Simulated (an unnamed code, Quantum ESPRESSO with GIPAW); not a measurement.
# Cs2NaGaF6: from the crystal structure to its NMR spectrum

Wanted: NMR shieldings and quadrupolar couplings for each site of Cs2NaGaF6.

Main program and level: Quantum ESPRESSO with GIPAW 8.0dev (patched build); DFT, PBEsol, plane-wave PAW (pslibrary 1.0.0 recipes), scalar-relativistic, GIPAW; a patched development version of the program.

## 1. Set-up

The structure is cubic, space group Fm-3m (No. 225). Conventional cell: a = 8.836 Å, b = 8.836 Å, c = 8.836 Å, α = 90.00°, β = 90.00°, γ = 90.00°. Nearest to Cs lie 12 F at 3.14 Å. Nearest to Ga lie 6 F at 1.93 Å. Nearest to Na lie 6 F at 2.49 Å. Nearest to F lie 1 Ga at 1.93 Å and 1 Na at 2.49 Å and 4 Cs at 3.14 Å. Farther neighbours and most contacts between anions are not listed.

Structure file:

```cif
data_structure
_symmetry_space_group_name_H-M 'P 1'
_symmetry_Int_Tables_number 1
_cell_length_a 6.2478
_cell_length_b 6.2478
_cell_length_c 6.2478
_cell_angle_alpha 60.000
_cell_angle_beta 60.000
_cell_angle_gamma 60.000
_cell_volume 172.45
loop_
_atom_site_label
_atom_site_type_symbol
_atom_site_fract_x
_atom_site_fract_y
_atom_site_fract_z
_atom_site_occupancy
Cs1 Cs 0.25000 0.25000 0.25000 1
Cs2 Cs 0.75000 0.75000 0.75000 1
Ga3 Ga 0.00000 0.00000 0.00000 1
Na4 Na 0.50000 0.50000 0.50000 1
F5 F 0.78135 0.78135 0.21865 1
F6 F 0.78135 0.21865 0.78135 1
F7 F 0.21865 0.78135 0.21865 1
F8 F 0.21865 0.78135 0.78135 1
F9 F 0.21865 0.21865 0.78135 1
F10 F 0.78135 0.21865 0.21865 1
```

The cell is a computed entry of the Materials Project; it need not be the form that is stable at ambient conditions.

This structure had its atoms relaxed beforehand (DFT, PBEsol, plane-wave PAW, default files (PAW set soft_2), scalar-relativistic, the unnamed code), starting from the database entry, since shieldings follow bond lengths closely.

## 2. Self-consistent run

GIPAW is a response on top of the ground state, so the wavefunctions come first. Their errors pass straight into the induced current, hence the tight threshold. No empty states are asked for: the response is solved without them. The mesh has a spacing of 0.42 Å⁻¹ at most. The PAW files were made with ld1.x from the pslibrary 1.0.0 recipes, with GIPAW reconstruction switched on (the recipe of F and Cs slightly mended, as the packaged one fails to give a sound file).

File scf.in:

```
&control
  calculation = 'scf'
  prefix = 'x'
  outdir = './tmp/'
  pseudo_dir = './'
/
&system
  ibrav = 0
  nat = 10
  ntyp = 4
  ecutwfc = 75
  ecutrho = 450
  nbnd = 41
/
&electrons
  conv_thr = 1.0d-10
  mixing_beta = 0.7
  electron_maxstep = 100
/
ATOMIC_SPECIES
  Cs 132.905 Cs.pbesol-spnd-kjpaw_psl.1.0.0-gipaw.UPF
  Ga 69.723 Ga.pbesol-dn-kjpaw_psl.1.0.0-gipaw.UPF
  Na 22.990 Na.pbesol-spn-kjpaw_psl.1.0.0-gipaw.UPF
  F 18.998 F.pbesol-n-kjpaw_psl.1.0.0-gipaw.UPF
CELL_PARAMETERS angstrom
  0.00000000 4.41782900 4.41782900
  4.41782900 0.00000000 4.41782900
  4.41782900 4.41782900 0.00000000
ATOMIC_POSITIONS crystal
  Cs 0.25000000 0.25000000 0.25000000
  Cs 0.75000000 0.75000000 0.75000000
  Ga -0.00000000 0.00000000 0.00000000
  Na 0.50000000 0.50000000 0.50000000
  F 0.78135148 0.78135148 0.21864852
  F 0.78135148 0.21864852 0.78135148
  F 0.21864852 0.78135148 0.21864852
  F 0.21864852 0.78135148 0.78135148
  F 0.21864852 0.21864852 0.78135148
  F 0.78135148 0.21864852 0.21864852
K_POINTS automatic
  3 3 3 0 0 0
```

Command:

```bash
$ mpirun -np 4 pw.x -nk 4 -in scf.in > scf.out
```

Log:

```text
[...]
as large as its charge; the limit is 4.5
     Functions over the limit replaced by smooth ones with the moment of the charge, as mend_augmentation asks: 1
     This moves results (see INPUT_PW). Waves and levels in the save fit builds from 8.0dev_s219 on
     using ibrav=0 with symmetry is DISCOURAGED, use correct ibrav instead

     bravais-lattice index     =            0
     lattice parameter (alat)  =      11.8065  a.u.
     unit-cell volume          =    1163.7329 (a.u.)^3
     number of atoms/cell      =           10
     number of atomic types    =            4
     number of electrons       =        82.00
     number of Kohn-Sham states=           41
     kinetic-energy cutoff     =      75.0000  Ry
     charge density cutoff     =     450.0000  Ry
     scf convergence threshold =      1.0E-10
     mixing beta               =       0.7000
     number of iterations used =            8  plain     mixing
     Exchange-correlation= SLA-PW-PSX-PSC
                           (   1   4  10   8   0   0   0)
[...]
Cs                9.00   132.90500     Cs( 1.00)
     Ga               13.00    69.72300     Ga( 1.00)
     Na                9.00    22.99000     Na( 1.00)
     F                 7.00    18.99800     F ( 1.00)

     48 Sym. Ops., with inversion, found
[...]
number of k points=     4
[...]
Dense  grid:   187541 G-vectors     FFT dimensions: (  80,  80,  80)

     Smooth grid:   101987 G-vectors     FFT dimensions: (  72,  72,  72)

     Initial potential from superposition of free atoms

     starting charge      81.9128, renormalised to      82.0000
     Starting wfcs are   48 randomized atomic wfcs

     Self-consistent Calculation

     iteration #  1     ecut=    75.00 Ry     beta= 0.70
     Davidson diagonalization with overlap
     ethr =  1.00E-02,  avg # of iterations =  1.0

     total energy              =   -1555.32496428 Ry
     estimated scf accuracy    <       1.22843049 Ry

     iteration #  2     ecut=    75.00 Ry     beta= 0.70
     Davidson diagonalization with overlap
     ethr =  1.50E-03,  avg # of iterations =  6.5

     total energy              =   -1555.79162948 Ry
     estimated scf accuracy    <       1.58048340 Ry

     iteration #  3     ecut=    75.00 Ry     beta= 0.70
     Davidson diagonalization with overlap
     ethr =  1.50E-03,  avg # of iterations =  3.0

     total energy              =   -1556.07141186 Ry
     estimated scf accuracy    <       0.03402982 Ry

[...]
total energy              =   -1556.10727550 Ry
[...]
iteration # 17     ecut=    75.00 Ry     beta= 0.70
     Davidson diagonalization with overlap
     ethr =  6.51E-13,  avg # of iterations =  5.8

     total energy              =   -1556.10727550 Ry
     estimated scf accuracy    <          1.5E-10 Ry

     iteration # 18     ecut=    75.00 Ry     beta= 0.70
     Davidson diagonalization with overlap
     ethr =  1.78E-13,  avg # of iterations =  2.2

     End of self-consistent calculation
     [one-electron energies left out]

!    total energy              =   -1556.10727550 Ry
     total all-electron energy =    -36540.913582 Ry
     estimated scf accuracy    <          5.8E-11 Ry

     The total energy is the sum of the following terms:
     one-electron contribution =    -399.62679510 Ry
     hartree contribution      =     256.33159291 Ry
     xc contribution           =    -151.67744867 Ry
     ewald contribution        =    -359.48207138 Ry
     one-center paw contrib.   =    -901.65255327 Ry

     convergence has been achieved in  18 iterations
[...]
JOB DONE.
```

Wall time 63 s (4 MPI ranks of AMD EPYC 7R43, shared host); peak memory 1.5 GiB.

It converged in 18 cycles to an estimated accuracy of 6e-11 Ry, on 4 irreducible k-points.

## 3. Shieldings

A uniform field breaks periodicity, so gipaw.x applies it as a wave of small q and takes the limit. It solves for the first-order states, builds the induced current and gets the field at each nucleus by Biot–Savart; the PAW spheres add what the smooth waves miss near the nuclei. pawproj makes the reconstruction use the PAW data sets' own projectors.

File nmr.in:

```
&inputgipaw
  job = 'nmr'
  prefix = 'x'
  tmp_dir = './tmp/'
  restart_mode = 'from_scratch'
  verbosity = 'low'
  q_gipaw = 0.01
  spline_ps = .true.
  conv_threshold = 1.0d-14
  use_nmr_macroscopic_shape = .false.
  pawproj(1) = .true.
  pawproj(2) = .true.
  pawproj(3) = .true.
  pawproj(4) = .true.
/
```

Command:

```bash
$ mpirun -np 4 gipaw.x -in nmr.in > nmr.out
```

Log:

```text
[banner, memory and clock lines left out]
[a note of our patched build left out]

     Parallelizing q-star over 1 images

     IMPORTANT: XC functional enforced from input :
     Exchange-correlation= PBESOL
                           (   1   4  10   8   0   0   0)
     Any further DFT definition will be discarded
     Please, verify this is what you really want

     In Ga.pbesol-dn-kjpaw_psl.1.0.0-gipaw.UPF the largest augmentation function (projectors 3 and 5, L = 1) is 7.7 times
     as large as its charge; the limit is 4.5
     Functions over the limit replaced by smooth ones with the moment of the charge, as in the saved run: 1

[...]
projs nearly linearly dependent: l=0  n1,n2= 1, 2  s=  0.99599683
[...]
alpha_pv=     95.5097 eV

     spline_ps is .false., expect some extrapolation errors

     q-space interpolation up to    90.00 Rydberg

     GIPAW job: nmr
     NMR macroscopic correction: no
[...]
Computing the magnetic susceptibility     isolve=0    ethr=  0.1000E-13
     Starting from scratch
     k-point #    1 of     4      pool #  1    cpu time:       4.0
[...]
End of magnetic susceptibility calculation

     f-sum rule (1st term):
           -67.8947          0.0000         -0.0000
             0.0000        -67.8947         -0.0000
            -0.0000         -0.0000        -67.8947

     f-sum rule (2nd term):
            -2.3457          0.0000          0.0000
             0.0000         -2.3457          0.0000
            -0.0000          0.0000         -2.3457

     f-sum rule (should be   -70.2305):
           -70.2404          0.0000         -0.0000
             0.0000        -70.2404         -0.0000
            -0.0000         -0.0000        -70.2404

[... susceptibilities left out ...]
     Contributions to the NMR chemical shifts: -------------------------------

     Macroscopic shape contribution in ppm:                    0.00
             0.0000          0.0000          0.0000
             0.0000          0.0000          0.0000
             0.0000          0.0000          0.0000

     Core contribution in ppm:

     Atom  1  Cs  pos: (  0.353553  0.353553  0.353553)  core sigma:        5983.18
     Atom  2  Cs  pos: (  1.060660  1.060660  1.060660)  core sigma:        5983.18
     Atom  3  Ga  pos: (  0.000000  0.000000  0.000000)  core sigma:        2361.94
     Atom  4  Na  pos: (  0.707107  0.707107  0.707107)  core sigma:         376.66
     Atom  5  F   pos: (  0.707107  0.707107  1.104998)  core sigma:         305.83
     Atom  6  F   pos: (  0.707107  1.104998  0.707107)  core sigma:         305.83
     Atom  7  F   pos: (  0.707107  0.309216  0.707107)  core sigma:         305.83
     Atom  8  F   pos: (  1.104998  0.707107  0.707107)  core sigma:         305.83
     Atom  9  F   pos: (  0.707107  0.707107  0.309216)  core sigma:         305.83
     Atom 10  F   pos: (  0.309216  0.707107  0.707107)  core sigma:         305.83

     Bare contribution in ppm:

     Atom  1  Cs  pos: (  0.353553  0.353553  0.353553)  bare sigma:          94.48
[...]
Atom  2  Cs  pos: (  1.060660  1.060660  1.060660)  bare sigma:          94.48
[...]
Atom  3  Ga  pos: (  0.000000  0.000000  0.000000)  bare sigma:        -222.84
[...]
Atom  4  Na  pos: (  0.707107  0.707107  0.707107)  bare sigma:         126.13
[...]
Atom  5  F   pos: (  0.707107  0.707107  1.104998)  bare sigma:          81.36
[...]
Atom  6  F   pos: (  0.707107  1.104998  0.707107)  bare sigma:          81.36
[...]
Atom  7  F   pos: (  0.707107  0.309216  0.707107)  bare sigma:          81.36
[...]
Atom  8  F   pos: (  1.104998  0.707107  0.707107)  bare sigma:          81.36
[...]
Atom  9  F   pos: (  0.707107  0.707107  0.309216)  bare sigma:          81.36
[...]
Atom 10  F   pos: (  0.309216  0.707107  0.707107)  bare sigma:          81.36
[...]
Diamagnetic contribution in ppm:

     Atom  1  Cs  pos: (  0.353553  0.353553  0.353553)  dia sigma:         -22.60
[...]
Atom  2  Cs  pos: (  1.060660  1.060660  1.060660)  dia sigma:         -22.60
[...]
Atom  3  Ga  pos: (  0.000000  0.000000  0.000000)  dia sigma:         254.00
[...]
Atom  4  Na  pos: (  0.707107  0.707107  0.707107)  dia sigma:         108.24
[...]
Atom  5  F   pos: (  0.707107  0.707107  1.104998)  dia sigma:          42.91
[...]
Atom  6  F   pos: (  0.707107  1.104998  0.707107)  dia sigma:          42.91
[...]
Atom  7  F   pos: (  0.707107  0.309216  0.707107)  dia sigma:          42.91
[...]
Atom  8  F   pos: (  1.104998  0.707107  0.707107)  dia sigma:          42.91
[...]
Atom  9  F   pos: (  0.707107  0.707107  0.309216)  dia sigma:          42.91
[...]
Atom 10  F   pos: (  0.309216  0.707107  0.707107)  dia sigma:          42.91
[...]
Paramagnetic contribution in ppm:

     Atom  1  Cs  pos: (  0.353553  0.353553  0.353553)  para sigma:       -3142.06
[...]
Atom  2  Cs  pos: (  1.060660  1.060660  1.060660)  para sigma:       -3142.06
[...]
Atom  3  Ga  pos: (  0.000000  0.000000  0.000000)  para sigma:       -1778.19
[...]
Atom  4  Na  pos: (  0.707107  0.707107  0.707107)  para sigma:         620.89
[...]
Atom  5  F   pos: (  0.707107  0.707107  1.104998)  para sigma:         116.56
[...]
Atom  6  F   pos: (  0.707107  1.104998  0.707107)  para sigma:         116.56
[...]
Atom  7  F   pos: (  0.707107  0.309216  0.707107)  para sigma:         116.56
[...]
Atom  8  F   pos: (  1.104998  0.707107  0.707107)  para sigma:         116.56
[...]
Atom  9  F   pos: (  0.707107  0.707107  0.309216)  para sigma:         116.56
[...]
Atom 10  F   pos: (  0.309216  0.707107  0.707107)  para sigma:         116.56
[...]
Paramagnetic US occ-occ contribution in ppm:

     Atom  1  Cs  pos: (  0.353553  0.353553  0.353553)  para_oo sigma:          -6.05
[...]
Atom  2  Cs  pos: (  1.060660  1.060660  1.060660)  para_oo sigma:          -6.05
[...]
Atom  3  Ga  pos: (  0.000000  0.000000  0.000000)  para_oo sigma:          -6.07
[...]
Atom  4  Na  pos: (  0.707107  0.707107  0.707107)  para_oo sigma:          -2.33
[...]
Atom  5  F   pos: (  0.707107  0.707107  1.104998)  para_oo sigma:           3.45
[...]
Atom  6  F   pos: (  0.707107  1.104998  0.707107)  para_oo sigma:           3.45
[...]
Atom  7  F   pos: (  0.707107  0.309216  0.707107)  para_oo sigma:           3.45
[...]
Atom  8  F   pos: (  1.104998  0.707107  0.707107)  para_oo sigma:           3.45
[...]
Atom  9  F   pos: (  0.707107  0.707107  0.309216)  para_oo sigma:           3.45
[...]
Atom 10  F   pos: (  0.309216  0.707107  0.707107)  para_oo sigma:           3.45
[...]
Paramagnetic US L_R Q_R contribution in ppm:

     Atom  1  Cs  pos: (  0.353553  0.353553  0.353553)  para_lq sigma:        2580.61
[...]
Atom  2  Cs  pos: (  1.060660  1.060660  1.060660)  para_lq sigma:        2580.61
[...]
Atom  3  Ga  pos: (  0.000000  0.000000  0.000000)  para_lq sigma:        1132.63
[...]
Atom  4  Na  pos: (  0.707107  0.707107  0.707107)  para_lq sigma:        -660.72
[...]
Atom  5  F   pos: (  0.707107  0.707107  1.104998)  para_lq sigma:        -299.83
[...]
Atom  6  F   pos: (  0.707107  1.104998  0.707107)  para_lq sigma:        -299.83
[...]
Atom  7  F   pos: (  0.707107  0.309216  0.707107)  para_lq sigma:        -299.83
[...]
Atom  8  F   pos: (  1.104998  0.707107  0.707107)  para_lq sigma:        -299.83
[...]
Atom  9  F   pos: (  0.707107  0.707107  0.309216)  para_lq sigma:        -299.83
[...]
Atom 10  F   pos: (  0.309216  0.707107  0.707107)  para_lq sigma:        -299.83
[...]
Total NMR chemical shifts in ppm: ---------------------------------------
     (adopting the Simpson convention for anisotropy and asymmetry)-----------

     Atom  1  Cs  pos: (  0.353553  0.353553  0.353553)  Total sigma:        5487.56
          5487.5574         -0.0000         -0.0000
            -0.0000       5487.5574         -0.0000
            -0.0000         -0.0000       5487.5574

     Cs      1    anisotropy:     -0.00    eta:    0.0000
[...]
Atom  2  Cs  pos: (  1.060660  1.060660  1.060660)  Total sigma:        5487.56
[... its tensor is left out ...]
     Atom  3  Ga  pos: (  0.000000  0.000000  0.000000)  Total sigma:        1741.47
          1741.4706          0.0000          0.0000
             0.0000       1741.4706          0.0000
             0.0000          0.0000       1741.4706

     Ga      3    anisotropy:      0.00    eta:    0.0000
[...]
Atom  4  Na  pos: (  0.707107  0.707107  0.707107)  Total sigma:         568.88
           568.8778         -0.0000          0.0000
             0.0000        568.8778          0.0000
             0.0000         -0.0000        568.8778

     Na      4    anisotropy:      0.00    eta:    0.0000
[...]
Atom  5  F   pos: (  0.707107  0.707107  1.104998)  Total sigma:         250.27
           239.5827          0.0000         -0.0000
             0.0000        239.5827         -0.0000
            -0.0000          0.0000        271.6476

     F       5    anisotropy:     32.06    eta:    0.0000
[...]
Atom  6  F   pos: (  0.707107  1.104998  0.707107)  Total sigma:         250.27
[... its tensor is left out ...]
     Atom  7  F   pos: (  0.707107  0.309216  0.707107)  Total sigma:         250.27
[... its tensor is left out ...]
     Atom  8  F   pos: (  1.104998  0.707107  0.707107)  Total sigma:         250.27
[... its tensor is left out ...]
     Atom  9  F   pos: (  0.707107  0.707107  0.309216)  Total sigma:         250.27
[... its tensor is left out ...]
     Atom 10  F   pos: (  0.309216  0.707107  0.707107)  Total sigma:         250.27
[... its tensor is left out ...]
```

Run time: 10 min. Hardware: 4 MPI ranks; peak memory 0.88 GiB; 40 min of CPU time.

The f-sum rule is met to 0.0099 of 70.2 (0.01 %). Converged shieldings require that this miss be small, but a small miss does not prove them. This build smooths some augmentation functions of the files as it reads them, which, it says, moves results; by how much was not measured here.

From the symmetric part of each tensor, with principal values σ11 ≤ σ22 ≤ σ33: σ_iso is their mean, the span is σ33 − σ11 and the skew 3(σ_iso − σ22)/span. (gipaw.x prints an anisotropy in another convention.)

| site | atom no. | atoms in cell | σ_iso (ppm) | span (ppm) | skew |
| --- | --- | --- | --- | --- | --- |
| Cs | 1 | 2 | 5488 | 0 | - |
| Ga | 3 | 1 | 1741 | 0 | - |
| Na | 4 | 1 | 568.9 | 0.0 | - |
| F | 5 | 6 | 250.3 | 32.1 | 1.00 |

The macroscopic shape term is switched off. For a spherical sample the valence susceptibility of this run would add about 7 ppm to every site, a rough estimate, since the susceptibility converges slowly and lacks part of the PAW terms. Differences within the crystal don't depend on it, but shieldings of different compounds can't be compared to better than a few ppm without it.

Cs, Ga and Na sit on cubic site symmetry, where the tensor must be isotropic. An axis of order three or more runs through F, so two principal values coincide and the skew is ±1. In this run the largest span is that of F (site symmetry 4mm), with principal values 239.6, 239.6 and 271.6 ppm. On F the most shielded direction lies along its short bond to Ga: a field along the bond can't mix the bonding orbital with those across it, so the paramagnetic term is smallest there.

The quadrupolar nuclei (23Na, 71Ga and 133Cs) sit on sites where the field gradient vanishes by symmetry, so they have no quadrupolar coupling.

## 4. From shieldings to shifts

A shielding is counted from the bare nucleus and a shift from a reference compound, with the opposite sign. A fitted line does better than one reference, as its slope takes up part of the functional's error.

To turn shieldings into shifts, lines fitted to measured solids are used. 19F: δ = (90.6 − σ) / 1.258, zero at CFCl3, fitted to 14 measured values, from BaF2, BaLiF3, CdF2, InF3, K3YF6, KF, LiF, MgF2 and NaF and others, with a scatter of 7.1 ppm r.m.s. (CaF2, LaF3 and ScF3 fall off this line, as semilocal functionals put their cations' empty d or f shells too low, and are left out), on σ without the shape term. Kinds of site that fitted badly were split off after the misses were seen, so the scatter is that of the points kept.

Covalently bonded atoms count as neighbours within 1.18 times the sum of their radii. Otherwise a cation's neighbours lie within 1.2 times its shortest bond (1.3 for large cations, each anion's radius taken off where they differ), and an anion's are the cations that count it.

| site | atom no. | atoms in cell | surroundings | bonds (Å) | δ_iso (ppm) |
| --- | --- | --- | --- | --- | --- |
| Cs | 1 | 2 | CsF12 | 3.136 | - |
| Ga | 3 | 1 | GaF6 | 1.932 | - |
| Na | 4 | 1 | NaF6 | 2.486 | - |
| F | 5 | 6 | bound to GaNaCs4 | 1.93 to 3.14 | -127.0 |

Simulated spectrum: 19F MAS at 25 kHz, 16.4 T (657.3 MHz), lines broadened by 2 ppm; rigid lattice, with dipolar and J couplings left out. Its lines over 1.5 % of the strongest:

| δ (ppm) | area |
| --- | --- |
| -127.0 | 1.00 |

## 5. What came out

- 19F shift: -127.0 ppm
- 23Na shielding without shape term: 568.9 ppm
- 71Ga shielding without shape term: 1741 ppm
- 133Cs shielding without shape term: 5488 ppm

**Reading.** 19F has one site (bound to GaNaCs4), with isotropic shift -127.0 ppm. No sound run at another cutoff or mesh is at hand, so convergence rests on the f-sum rule and on experience with these files. Spin-orbit coupling is missing, which matters for Cs. The scalar-relativistic files are used with non-relativistic response operators, which weighs most on the heavy atoms' own shieldings. This build of gipaw.x prints that it is not audited and that its numbers are no references by themselves. It also reports spline_ps as false although the input sets it; why was not traced.

[Banner, clock, file and message-heading lines were taken out of the pw.x and gipaw.x logs.]

[Logs are printed without paths, hosts, clocks, repeated set-up lines and the standing remarks that a program may print on its own settings, such as how far it seeks lower states.]

[Hosts, paths, dates, database ids (printed as entryN), source tags and the programs' standing remarks are cut or masked in the printed files.]

[Where no reference line passes its bar on scatter, no shift is given, so a measured shift of this compound may stand uncompared.]
